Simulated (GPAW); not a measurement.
# Calculated records

### BaAlSiH (P3m1): one start, several treatments of the self-energy

Symmetry: P3m1, No. 156, trigonal system. The conventional cell has a = 4.334 Å, b = 4.334 Å, c = 5.263 Å, α = 90.00°, β = 90.00°, γ = 120.00°. Nearest to Ba lie 3 H at 2.60 Å and 3 Si at 3.47 Å and 3 Al at 3.50 Å. Nearest to Al lie 1 H at 1.74 Å and 3 Si at 2.54 Å. Nearest to Si lie 3 Al at 2.54 Å and 3 H at 3.30 Å and 3 Ba at 3.47 Å. Nearest to H lie 1 Al at 1.74 Å and 3 Ba at 2.60 Å. Farther neighbours are not listed.

```xyz
4
Lattice="4.3342 0.0000 0.0000 -2.1671 3.7536 0.0000 0.0000 0.0000 5.2626" Properties=species:S:1:pos:R:3 pbc="T T T"
Ba    0.0000    0.0000    0.0023
Al    2.1671    1.2512    2.4484
Si    0.0000    2.5024    2.8539
H     2.1671    1.2512    0.7100
```

```yaml
method: DFT, LDA, plane waves, PAW (and 3 further levels or steps)
program: GPAW 26.7.0
settings_of_one_run: cutoff 600 eV, GPAW PAW setups 1.2.1 data release, 3×3×2 k-mesh, nbands 403
cost: 6 runs, 7 min in all on 4 MPI ranks of Arm Neoverse V1, shared host (the runs of this entry)
notes: The cell and positions are those that the Materials Project relaxed with its own functionals (PBE, PBE+U or r2SCAN), kept fixed. Limits: no spin-orbit coupling. Bands and cutoff are finite, so the gap is not at the basis limit. The miss can reach some tenths of an eV and take either sign; the mesh is an error of its own. The program warns of a poor linear fit in the extrapolation of some level, so the extrapolated values are rough. The 3×3×2 mesh is coarse for this cell, which bears on the long-range parts of exchange and screening.
g0w0_godby_needs_plasmon_pole: 1.523 eV
one_shot_hse06: 1.693 eV
g0w0_extrapolated_in_the_cutoff: 1.585 eV
one_shot_pbe0: 2.319 eV
g0w0_full_frequency_hilbert_transform: 1.517 eV
known_limits: not at the basis limit; no spin-orbit coupling; coarse k mesh
```

One-shot HSE06: +0.171 eV against G0W0, Godby-Needs plasmon pole. G0W0, extrapolated in the cutoff: +0.062 eV against G0W0, Godby-Needs plasmon pole, at other bands or cutoff, so not like for like.

[Paths, hosts, dates, memory and timing lines, banners, echoed tables and standing remarks are left out of the program output.]

[Logs are printed without paths, hosts, clocks, repeated set-up lines and the standing remarks that a program may print on its own settings, such as how far it seeks lower states.]

[Runs of the session that timed out or met a known fault of the program may be left out.]

[Hosts, paths, dates, database ids (printed as entryN), source tags and the programs' standing remarks are cut or masked in the printed files.]
